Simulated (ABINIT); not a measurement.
Two runs on CaO (Lime).

```cif
data_structure
_symmetry_space_group_name_H-M 'P 1'
_symmetry_Int_Tables_number 1
_cell_length_a 3.4033
_cell_length_b 3.4033
_cell_length_c 3.4033
_cell_angle_alpha 60.000
_cell_angle_beta 60.000
_cell_angle_gamma 60.000
_cell_volume 27.87
loop_
_atom_site_label
_atom_site_type_symbol
_atom_site_fract_x
_atom_site_fract_y
_atom_site_fract_z
_atom_site_occupancy
Ca1 Ca 0.00000 0.00000 0.00000 1
O2 O 0.50000 0.50000 0.50000 1
```

The cell and positions come from the Crystallography Open Database and are kept as given unless a step says otherwise.

The first (ABINIT, G0W0 on PBE, norm-conserving files, 6×6×6 mesh, 243 bands, screening to 304.8 eV, Godby-Needs plasmon pole) moved the gap on the mesh from 3.66 eV to 5.88 eV.

**Question.** What gap does the second give (ABINIT, G0W0 on PBE, norm-conserving files, 6×6×6 mesh, 243 bands, screening to 304.8 eV, analytic continuation)?

5.88 eV, that is +0.00 eV from the first. These two treatments agree here; that need not hold for other pole counts or grids.

In the G0W0 run levels were corrected at 2 k points alone, so a gap called «on the mesh» is the least over those, and an edge elsewhere would be missed.

Measured cost of this study's runs, whether or not they are used above (ABINIT, PBE, CaO, 2 atoms, k-mesh 6×6×6, cutoff 36 Ha), all on 4 MPI ranks of Arm Neoverse V1, shared host:

| run | bands | screening cutoff | frequencies | wall time |
| --- | --- | --- | --- | --- |
| states at fixed density | 251 | – | – | 30 s |
| screening | 243 | 11.2 Ha | plasmon pole | 6.3 min |
| G0W0 self-energy | 243 | 11.2 Ha | plasmon pole | 76 s |
| screening | 243 | 11.2 Ha | – | 30 min |
| G0W0 self-energy | 243 | 11.2 Ha | – | 47 s |

Each time is that of one step. Some steps read the files of earlier runs, which need not all be listed here.

[Paths, hosts, dates, memory and timing lines, banners, echoed tables and standing remarks are left out of the program output.]

[Logs are printed without paths, hosts, clocks, repeated set-up lines and the standing remarks that a program may print on its own settings, such as how far it seeks lower states.]

[Runs of the session that timed out or met a known fault of the program may be left out.]

[Hosts, paths, dates, database ids (printed as entryN), source tags and the programs' standing remarks are cut or masked in the printed files.]

[G0W0 gaps are taken among the corrected bands and points alone; a level outside them can change the order at an edge.]

[Where the unnamed code stands beside ABINIT at settings called matched, ABINIT's density can come from a denser mesh and the files from another edition; pairs whose starting gaps differed by over 0.03 eV were left out, so agreement reads better than it is.]
